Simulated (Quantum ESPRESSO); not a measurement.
# NaI (Fm-3m): potentials for phonons, part 2 of 3

Wanted: the same phonon run on NaI (Fm-3m) at several levels.

Quantum ESPRESSO 7.5; DFT LDA, scalar-relativistic, plane waves, PseudoDojo norm-conserving pseudopotentials.

So far. Step 2 (A probe with smearing): A gap of 3.3 eV opens on this mesh, so the crystal is taken as an insulator; the start stands at -1.6 GPa. Step 4 (Self-consistent run for the response): The cell stands at -0.0030 GPa, close enough for phonons. The relaxed cell has a = 6.263 Å (conventional setting).

## 5. Zone-centre response

At q = 0 one unit cell holds all displacements; symmetry groups them into irreducible representations that are solved one by one. The response to a field gives ε∞ and the Born charges, which polar modes need.

File ph.in:

```
phonons
&INPUTPH
  prefix = 'x'
  outdir = './tmp'
  fildyn = 'g.dyn'
  tr2_ph = 1.0d-18
  epsil  = .true.
/
0.000000000000 0.000000000000 0.000000000000
```

Launch:

```console
OMP_NUM_THREADS=1 mpirun -n 4 ph.x -nk 4 -in ph.in > ph.out
```

The program printed:

```text
[banners, grids, parts of the stress and lines that vanish by symmetry left out]
[banner, memory and clock lines left out]
Program PHONON v.7.5

     ./tmp/x.save/

     IMPORTANT: XC functional enforced from input :
     Exchange-correlation= PW
                           (   1   4   0   0   0   0   0)
     Any further DFT definition will be discarded
     Please, verify this is what you really want

     G-vector sticks info

     Reading collected, re-writing distributed wavefunctions in ./tmp/

     Number and degeneracy of irreps per q-point
       N         xq(1)         xq(2)         xq(3)   N irreps
       1   0.000000000   0.000000000   0.000000000       2
        3   3

     Calculation of q =    0.0000000   0.0000000   0.0000000

     phonons

     bravais-lattice index     =            0
     lattice parameter (alat)  =       8.3690  a.u.
     unit-cell volume          =     414.4786 (a.u.)^3
     number of atoms/cell      =            2
     number of atomic types    =            2
     kinetic-energy cut-off    =      88.0000  Ry
     charge density cut-off    =     352.0000  Ry
     convergence threshold     =      1.0E-18
     beta                      =       0.7000
     number of iterations used =            4
     Exchange-correlation= PW
                           (   1   4   0   0   0   0   0)

     celldm(1)=    8.36898  celldm(2)=    0.00000  celldm(3)=    0.00000
     celldm(4)=    0.00000  celldm(5)=    0.00000  celldm(6)=    0.00000

     crystal axes: (cart. coord. in units of alat)
               a(1) = (  0.0000  0.7071  0.7071 )
               a(2) = (  0.7071  0.0000  0.7071 )
               a(3) = (  0.7071  0.7071  0.0000 )

     reciprocal axes: (cart. coord. in units 2 pi/alat)
               b(1) = ( -0.7071  0.7071  0.7071 )
               b(2) = (  0.7071 -0.7071  0.7071 )
               b(3) = (  0.7071  0.7071 -0.7071 )

     Atoms inside the unit cell:

     Cartesian axes

     site n.  atom      mass           positions (alat units)
        1  Na     22.9898   tau(    1) = (    0.00000    0.00000    0.00000  )
        2  I     126.9045   tau(    2) = (    0.70711    0.70711    0.70711  )

     Computing dynamical matrix for
                    q = (   0.0000000   0.0000000   0.0000000 )

     49 Sym.Ops. (with q -> -q+G )

     G cutoff =  624.4931  (  45911 G-vectors)     FFT grid: ( 50, 50, 50)
     number of k points=    16
                       cart. coord. in units 2pi/alat
        k(    1) = (   0.0000000   0.0000000   0.0000000), wk =   0.0092593
        k(    2) = (   0.1178511   0.1178511  -0.1178511), wk =   0.0740741
        k(    3) = (   0.2357023   0.2357023  -0.2357023), wk =   0.0740741
        [... further k-points left out ...]

     PseudoPot. # 1 for Na read from file:
     ./pseudo/Na.upf
     Pseudo is Norm-conserving, Zval =  9.0
     Using radial grid of 1968 points,  4 beta functions with:
                l(1) =   0
                l(2) =   0
                l(3) =   1
                l(4) =   1

     PseudoPot. # 2 for I  read from file:
     ./pseudo/I.upf
     Pseudo is Norm-conserving + core correction, Zval =  7.0
     Using radial grid of 1182 points,  6 beta functions with:
                l(1) =   0
                l(2) =   0
                l(3) =   1
                l(4) =   1
                l(5) =   2
                l(6) =   2

     Mode symmetry, O_h (m-3m)  point group:

     Electric field:
     Dielectric constant
     Born effective charges as d Force / d E

     Atomic displacements:
     There are    2 irreducible representations

     Representation     1      3 modes -  To be done

     Representation     2      3 modes -  To be done

     Alpha used in Ewald sum =   2.8000

     Electric Fields Calculation

      iter #   1   av.it.:   6.8
      thresh= 1.000E-02 alpha_mix =  0.700 |ddv_scf|^2 =  1.530E-07

      iter #   2   av.it.:  12.1
      thresh= 3.911E-05 alpha_mix =  0.700 |ddv_scf|^2 =  1.519E-08

      iter #   3   av.it.:  12.0
      thresh= 1.233E-05 alpha_mix =  0.700 |ddv_scf|^2 =  5.323E-11

      iter #   4   av.it.:  12.3
      thresh= 7.296E-07 alpha_mix =  0.700 |ddv_scf|^2 =  3.607E-13

      iter #   5   av.it.:  12.6
      thresh= 6.006E-08 alpha_mix =  0.700 |ddv_scf|^2 =  1.571E-15

      iter #   6   av.it.:  12.6
      thresh= 3.963E-09 alpha_mix =  0.700 |ddv_scf|^2 =  1.296E-17

      iter #   7   av.it.:  13.4
      thresh= 3.600E-10 alpha_mix =  0.700 |ddv_scf|^2 =  7.701E-20

     End of electric fields calculation

          Dielectric constant in cartesian axis

          (       3.670238135       0.000000000       0.000000000 )
          (       0.000000000       3.670238135       0.000000000 )
          (       0.000000000       0.000000000       3.670238135 )

          Effective charges (d Force / dE) in cartesian axis without acoustic sum rule applied (asr)

           atom    1  Na    Mean Z*:        1.16737
      Ex  (        1.16737       -0.00000        0.00000 )
      Ey  (       -0.00000        1.16737       -0.00000 )
      Ez  (        0.00000        0.00000        1.16737 )
           atom    2  I     Mean Z*:       -1.17944
      Ex  (       -1.17944       -0.00000       -0.00000 )
      Ey  (       -0.00000       -1.17944       -0.00000 )
      Ez  (       -0.00000       -0.00000       -1.17944 )

          Effective charges Sum: Mean:       -0.01207
             -0.01207       -0.00000       -0.00000
             -0.00000       -0.01207        0.00000
             -0.00000       -0.00000       -0.01207

          Effective charges (d Force / dE) in cartesian axis with asr applied:
           atom    1  Na    Mean Z*:        1.17341
      E*x (        1.17341        0.00000        0.00000 )
      E*y (        0.00000        1.17341        0.00000 )
      E*z (        0.00000        0.00000        1.17341 )
           atom    2  I     Mean Z*:       -1.17341
      E*x (       -1.17341       -0.00000       -0.00000 )
      E*y (       -0.00000       -1.17341       -0.00000 )
      E*z (       -0.00000       -0.00000       -1.17341 )

     Representation #   1 modes #   1   2   3

     Self-consistent Calculation

      iter #   1   av.it.:   5.6
      thresh= 1.000E-02 alpha_mix =  0.700 |ddv_scf|^2 =  3.847E-08

      iter #   2   av.it.:  12.6
      thresh= 1.961E-05 alpha_mix =  0.700 |ddv_scf|^2 =  3.065E-09

      iter #   3   av.it.:  12.4
      thresh= 5.536E-06 alpha_mix =  0.700 |ddv_scf|^2 =  3.067E-11

      iter #   4   av.it.:  12.5
      thresh= 5.538E-07 alpha_mix =  0.700 |ddv_scf|^2 =  4.383E-14

      iter #   5   av.it.:  13.2
      thresh= 2.094E-08 alpha_mix =  0.700 |ddv_scf|^2 =  1.301E-15

      iter #   6   av.it.:  13.0
      thresh= 3.607E-09 alpha_mix =  0.700 |ddv_scf|^2 =  8.860E-18

      iter #   7   av.it.:  13.3
      thresh= 2.977E-10 alpha_mix =  0.700 |ddv_scf|^2 =  5.005E-20

     End of self-consistent calculation

     Convergence has been achieved

     Representation #   2 modes #   4   5   6

     Self-consistent Calculation

      iter #   1   av.it.:   7.9
      thresh= 1.000E-02 alpha_mix =  0.700 |ddv_scf|^2 =  6.003E-07

      iter #   2   av.it.:  13.5
      thresh= 7.748E-05 alpha_mix =  0.700 |ddv_scf|^2 =  7.507E-09

      iter #   3   av.it.:  13.2
      thresh= 8.664E-06 alpha_mix =  0.700 |ddv_scf|^2 =  5.663E-10

      iter #   4   av.it.:  12.7
      thresh= 2.380E-06 alpha_mix =  0.700 |ddv_scf|^2 =  2.442E-12

      iter #   5   av.it.:  13.6
      thresh= 1.563E-07 alpha_mix =  0.700 |ddv_scf|^2 =  2.167E-14

      iter #   6   av.it.:  13.3
      thresh= 1.472E-08 alpha_mix =  0.700 |ddv_scf|^2 =  7.184E-17

      iter #   7   av.it.:  13.5
      thresh= 8.476E-10 alpha_mix =  0.700 |ddv_scf|^2 =  3.482E-18

      iter #   8   av.it.:  13.7
      thresh= 1.866E-10 alpha_mix =  0.700 |ddv_scf|^2 =  8.649E-21

     End of self-consistent calculation

     Convergence has been achieved

     Number of q in the star =    1
     List of q in the star:
          1   0.000000000   0.000000000   0.000000000

          Dielectric constant in cartesian axis

          (       3.670238135       0.000000000       0.000000000 )
          (       0.000000000       3.670238135       0.000000000 )
          (       0.000000000       0.000000000       3.670238135 )

          Effective charges (d Force / dE) in cartesian axis without acoustic sum rule applied (asr)

           atom    1  Na    Mean Z*:        1.16737
      Ex  (        1.16737       -0.00000        0.00000 )
      Ey  (       -0.00000        1.16737       -0.00000 )
      Ez  (        0.00000        0.00000        1.16737 )
           atom    2  I     Mean Z*:       -1.17944
      Ex  (       -1.17944       -0.00000       -0.00000 )
      Ey  (       -0.00000       -1.17944       -0.00000 )
      Ez  (       -0.00000       -0.00000       -1.17944 )

          Effective charges Sum: Mean:       -0.01207
             -0.01207       -0.00000       -0.00000
             -0.00000       -0.01207        0.00000
             -0.00000       -0.00000       -0.01207

          Effective charges (d Force / dE) in cartesian axis with asr applied:
           atom    1  Na    Mean Z*:        1.17341
      E*x (        1.17341        0.00000        0.00000 )
      E*y (        0.00000        1.17341        0.00000 )
      E*z (        0.00000        0.00000        1.17341 )
           atom    2  I     Mean Z*:       -1.17341
      E*x (       -1.17341       -0.00000       -0.00000 )
      E*y (       -0.00000       -1.17341       -0.00000 )
      E*z (       -0.00000       -0.00000       -1.17341 )

     Diagonalizing the dynamical matrix

     q = (    0.000000000   0.000000000   0.000000000 )

 **************************************************************************
     freq (    1) =       0.111120 [THz] =       3.706568 [cm-1]
     freq (    2) =       0.111120 [THz] =       3.706568 [cm-1]
     freq (    3) =       0.111120 [THz] =       3.706568 [cm-1]
     freq (    4) =       3.911724 [THz] =     130.481052 [cm-1]
     freq (    5) =       3.911724 [THz] =     130.481052 [cm-1]
     freq (    6) =       3.911724 [THz] =     130.481052 [cm-1]
 **************************************************************************

     Mode symmetry, O_h (m-3m)  point group:

     freq (   1-   3) =          3.7  [cm-1]   --> T_1u G_15  G_4- I
     freq (   4-   6) =        130.5  [cm-1]   --> T_1u G_15  G_4- I
```

It took 2.4 min on 4 MPI ranks of Intel Xeon at 2.70GHz, shared host; 9.5 min of CPU time.

Numbers from this step:

```yaml
miss_of_the_charge_sum_rule: 0.01207 e
largest_acoustic_frequency_at_the_zone_centre_before_the_sum_rule: 3.71 cm⁻¹
highest_optical_zone_centre_mode_no_lo_to_term: 130.5 cm⁻¹
lowest_optical_zone_centre_mode: 130.5 cm⁻¹
mean_high_frequency_dielectric_constant: 3.670
largest_born_charge_in_size_third_of_the_trace: 1.179 e
```

Born charge (rows field, columns displacement), before the sum rule (e), principal values of the symmetric part by kind of site:

| atom | atoms with these values | low | middle | high | mean |
| --- | --- | --- | --- | --- | --- |
| Na1 | 1 | 1.17 | 1.17 | 1.17 | 1.17 |
| I2 | 1 | -1.18 | -1.18 | -1.18 | -1.18 |

In full for I2:

```
-1.18  0.00  0.00
 0.00 -1.18  0.00
 0.00  0.00 -1.18
```

High-frequency dielectric tensor:

```
3.67 0.00 0.00
0.00 3.67 0.00
0.00 0.00 3.67
```

The acoustic modes at Γ come out as far as 3.7 cm⁻¹ from zero, where they should vanish, a small numerical error; the Born charges miss their sum rule by 0.012 e, which is good.

## 6. Modes with the sum rule

A rigid shift of the crystal must cost nothing, but grids and finite bases break this; the acoustic sum rule is imposed before the matrix is diagonalised again. With Born charges the intensities follow, and the static dielectric tensor.

File dynmat.in:

```
&INPUT
  fildyn = 'g.dyn'
  asr    = 'simple'
  fileig = 'dynmat.eig'
  lperm  = .true.
/
```

Launch:

```console
dynmat.x -in dynmat.in > dynmat.out
```

The program printed:

```text
[banner, memory and clock lines left out]
Program DYNMAT v.7.5

     Reading Dynamical Matrix from file g.dyn
     ...Force constants read
     ...epsilon and Z* read
     A direction for q was not specified:TO-LO splitting will be absent

     Polarizability (A^3 units)
     multiply by 0.529078 for Clausius-Mossotti correction
        13.051056    0.000000    0.000000
         0.000000   13.051056    0.000000
         0.000000    0.000000   13.051056

     IR activities are in (D/A)^2/amu units

# mode   [cm-1]    [THz]      IR
    1     -0.00   -0.0000    0.0000
    2     -0.00   -0.0000    0.0000
    3      0.00    0.0000    0.0000
    4    130.19    3.9030    1.6321
    5    130.19    3.9030    1.6321
    6    130.19    3.9030    1.6321

Electronic dielectric permittivity tensor (relative, adimensional)
         3.670238    0.000000    0.000000
         0.000000    3.670238    0.000000
         0.000000    0.000000    3.670238

 ... with zone-center polar mode contributions
         7.014028   -0.000000    0.000000
        -0.000000    7.014028    0.000000
         0.000000    0.000000    7.014028
```

Wall time 0.74 s (1 thread).

Numbers from this step:

| Item | Value |
| --- | --- |
| highest optical zone-centre mode (no LO-TO term) | 130.2 cm⁻¹ |
| lowest optical zone-centre mode | 130.2 cm⁻¹ |
| mean static dielectric constant | 7.014 |

Unit eigenvectors of the mass-weighted matrix after the sum rule; no LO-TO term. Modes at Γ, with each element's share of the kinetic energy:

```csv
mode,frequency (cm⁻¹),symmetry,Na %,I %
1,0.0,acoustic,15,85
2,0.0,acoustic,15,85
3,0.0,acoustic,15,85
4,130.2,T1u,85,15
5,130.2,T1u,85,15
6,130.2,T1u,85,15
```

Displacements in mode 5 (130.2 cm⁻¹), the largest set to 1:
```
Na1  0.00  0.00  1.00
I2   0.00  0.00 -0.18
```

Degenerate modes summed, no LO-TO term. Lines of the infrared spectrum (strongest = 100):

```
position (cm⁻¹)  lines merged  label  IR intensity, relative
            130             3    T1u                     100
```

Static dielectric tensor (ions relaxed, fixed cell):

```
7.01 0.00 0.00
0.00 7.01 0.00
0.00 0.00 7.01
```

The rule moves no optical mode by more than 0.3 cm⁻¹.

## 7. Modes along a direction of q (1 0 0)

A longitudinal polar mode sets up a macroscopic field that stiffens it; the term hangs on the direction from which q goes to zero.

File dynmat.in:

```
&INPUT
  fildyn = 'g.dyn'
  asr    = 'simple'
  fileig = 'dynmat.eig'
  q(1)   = 1.0
  q(2)   = 0.0
  q(3)   = 0.0
/
```

Launch:

```console
dynmat.x -in dynmat.in > dynmat.out
```

The program printed:

```text
[banner, memory and clock lines left out]
Program DYNMAT v.7.5

     Reading Dynamical Matrix from file g.dyn
     ...Force constants read
     ...epsilon and Z* read

     Polarizability (A^3 units)
     multiply by 0.529078 for Clausius-Mossotti correction
        13.051056    0.000000    0.000000
         0.000000   13.051056    0.000000
         0.000000    0.000000   13.051056

     IR activities are in (D/A)^2/amu units

# mode   [cm-1]    [THz]      IR
    1     -0.00   -0.0000    0.0000
    2     -0.00   -0.0000    0.0000
    3      0.00    0.0000    0.0000
    4    130.19    3.9030    1.6321
    5    130.19    3.9030    1.6321
    6    179.97    5.3955    1.6321
```

It took 0.84 s on 1 thread.

This step gave:

| Item | Value |
| --- | --- |
| highest mode moved by the LO-TO term | 180.0 cm⁻¹ |

Zone-centre frequencies as printed; negative means imaginary. Modes:

| mode | frequency (cm⁻¹) |
| --- | --- |
| 1 | 0 |
| 2 | 0 |
| 3 | 0 |
| 4 | 130.2 |
| 5 | 130.2 |
| 6 | 180 |

The field moves one mode, from 130 to 180 cm⁻¹; the others stay.

## 8. Relaxation, LDA, GBRV ultrasoft

Each level has its own equilibrium cell, and frequencies belong to that cell.

The potential files change with the level, under the same file names as before.

This step: DFT LDA, scalar-relativistic, plane waves, GBRV ultrasoft pseudopotentials (Quantum ESPRESSO 7.5).

File relax.in:

```
&CONTROL
  calculation   = 'vc-relax'
  prefix        = 'x'
  outdir        = './tmp'
  pseudo_dir    = './pseudo'
  tprnfor       = .true.
  tstress       = .true.
  forc_conv_thr = 2.0d-05
  etot_conv_thr = 1.0d-07
  nstep         = 40
/
&SYSTEM
  ibrav       = 0
  nat         = 2
  ntyp        = 2
  ecutwfc     = 54
  ecutrho     = 324.0
  occupations = 'fixed'
  nbnd        = 10
/
&ELECTRONS
  conv_thr         = 1.0d-11
  mixing_beta      = 0.7
  electron_maxstep = 100
/
&IONS
/
&CELL
  press_conv_thr = 0.2
/
ATOMIC_SPECIES
 Na     22.9898  Na.upf
 I     126.9045  I.upf
CELL_PARAMETERS angstrom
     0.000000000    3.131543905    3.131543905
     3.131543905    0.000000000    3.131543905
     3.131543905    3.131543905    0.000000000
ATOMIC_POSITIONS crystal
 Na     0.000000000   0.000000000   0.000000000
 I      0.500000000   0.500000000   0.500000000
K_POINTS automatic
 6 6 6 0 0 0
```

Launch:

```console
OMP_NUM_THREADS=1 mpirun -n 4 pw.x -nk 4 -in relax.in > relax.out
```

The program printed:

```text
[banners, grids, parts of the stress and lines that vanish by symmetry left out]
[banner, memory and clock lines left out]
Program PWSCF v.7.5

[...]
kinetic-energy cutoff     =      54.0000  Ry
     charge density cutoff     =     324.0000  Ry
     scf convergence threshold =      1.0E-11
[...]
energy convergence thresh.=      1.0E-07
     force convergence thresh. =      2.0E-05
     press convergence thresh. =      2.0E-01
     Exchange-correlation= SLA  PZ   NOGX NOGC
                           (   1   1   0   0   0   0   0)
[...]
48 Sym. Ops., with inversion, found
[...]
number of k points=    16
[...]
End of self-consistent calculation
[...]
highest occupied, lowest unoccupied level (ev):     2.2970    5.9039
!    total energy              =    -160.01056239 Ry
[...]
convergence has been achieved in   9 iterations
[...]
scf convergence threshold =      1.0E-11
[...]
press convergence thresh. =      2.0E-01
     Exchange-correlation= SLA  PZ   NOGX NOGC
                           (   1   1   0   0   0   0   0)
[...]
48 Sym. Ops., with inversion, found
[...]
number of k points=    16
[...]
c_bands:  1 eigenvalues not converged
     c_bands:  1 eigenvalues not converged
[...]
End of self-consistent calculation
[...]
highest occupied, lowest unoccupied level (ev):     2.2970    5.9039
!    total energy              =    -160.01056239 Ry
[...]
convergence has been achieved in   9 iterations
[...]
atom    1 type  1   force =    -0.00000000    0.00000000    0.00000000
     atom    2 type  2   force =     0.00000000   -0.00000000   -0.00000000
     Total force =     0.000000     Total SCF correction =     0.000000
[...]
total   stress  (Ry/bohr**3)                   (kbar)     P=        0.15
[...]
XML data file, charge density, pseudopotentials, collected wavefunctions
```

It took 12 s on 4 MPI ranks; 47 s of CPU time.

Little changed from the start: no atom moved by 0.005 Å and no cell edge by 0.1 %.

Read from the output:

| Item | Value |
| --- | --- |
| pressure | 0.015 GPa |
| gap on the k-mesh | 3.607 eV |

## 9. Ground state, LDA, GBRV ultrasoft

File scf.in:

```
&CONTROL
  calculation = 'scf'
  prefix      = 'x'
  outdir      = './tmp'
  pseudo_dir  = './pseudo'
  tprnfor     = .true.
  tstress     = .true.
/
&SYSTEM
  ibrav       = 0
  nat         = 2
  ntyp        = 2
  ecutwfc     = 45.0
  ecutrho     = 270.0
  occupations = 'fixed'
  nbnd        = 10
/
&ELECTRONS
  conv_thr         = 1.0d-12
  mixing_beta      = 0.7
  electron_maxstep = 100
/
ATOMIC_SPECIES
 Na     22.9898  Na.upf
 I     126.9045  I.upf
CELL_PARAMETERS angstrom
     0.000000000    3.131543905    3.131543905
     3.131543905    0.000000000    3.131543905
     3.131543905    3.131543905    0.000000000
ATOMIC_POSITIONS crystal
 Na     0.000000000   0.000000000   0.000000000
 I      0.500000000   0.500000000   0.500000000
K_POINTS automatic
 6 6 6 0 0 0
```

Launch:

```console
OMP_NUM_THREADS=1 mpirun -n 4 pw.x -nk 4 -in scf.in > scf.out
```

The program printed:

```text
[banners, grids, parts of the stress and lines that vanish by symmetry left out]
[banner, memory and clock lines left out]
Program PWSCF v.7.5

[...]
kinetic-energy cutoff     =      45.0000  Ry
     charge density cutoff     =     270.0000  Ry
     scf convergence threshold =      1.0E-12
[...]
Exchange-correlation= SLA  PZ   NOGX NOGC
                           (   1   1   0   0   0   0   0)
[...]
48 Sym. Ops., with inversion, found
[...]
number of k points=    16
[...]
End of self-consistent calculation
[...]
highest occupied, lowest unoccupied level (ev):     2.2970    5.9039
!    total energy              =    -160.01043484 Ry
[...]
convergence has been achieved in  10 iterations
[...]
atom    1 type  1   force =    -0.00000000    0.00000000   -0.00000000
     atom    2 type  2   force =    -0.00000000    0.00000000    0.00000000
     Total force =     0.000000     Total SCF correction =     0.000000
[...]
total   stress  (Ry/bohr**3)                   (kbar)     P=       -0.04
[...]
XML data file, charge density, pseudopotentials, collected wavefunctions
```

Wall time 6.1 s (4 MPI ranks).

This step gave:

```
pressure : -0.004 GPa
```

[end of part 2 of 3]

[Host names and launcher messages were left out of these logs when they were recorded.]

[Logs are printed without paths, hosts, clocks, repeated set-up lines and the standing remarks that a program may print on its own settings, such as how far it seeks lower states.]

[Hosts, paths, dates, database ids (printed as entryN), source tags and the programs' standing remarks are cut or masked in the printed files.]
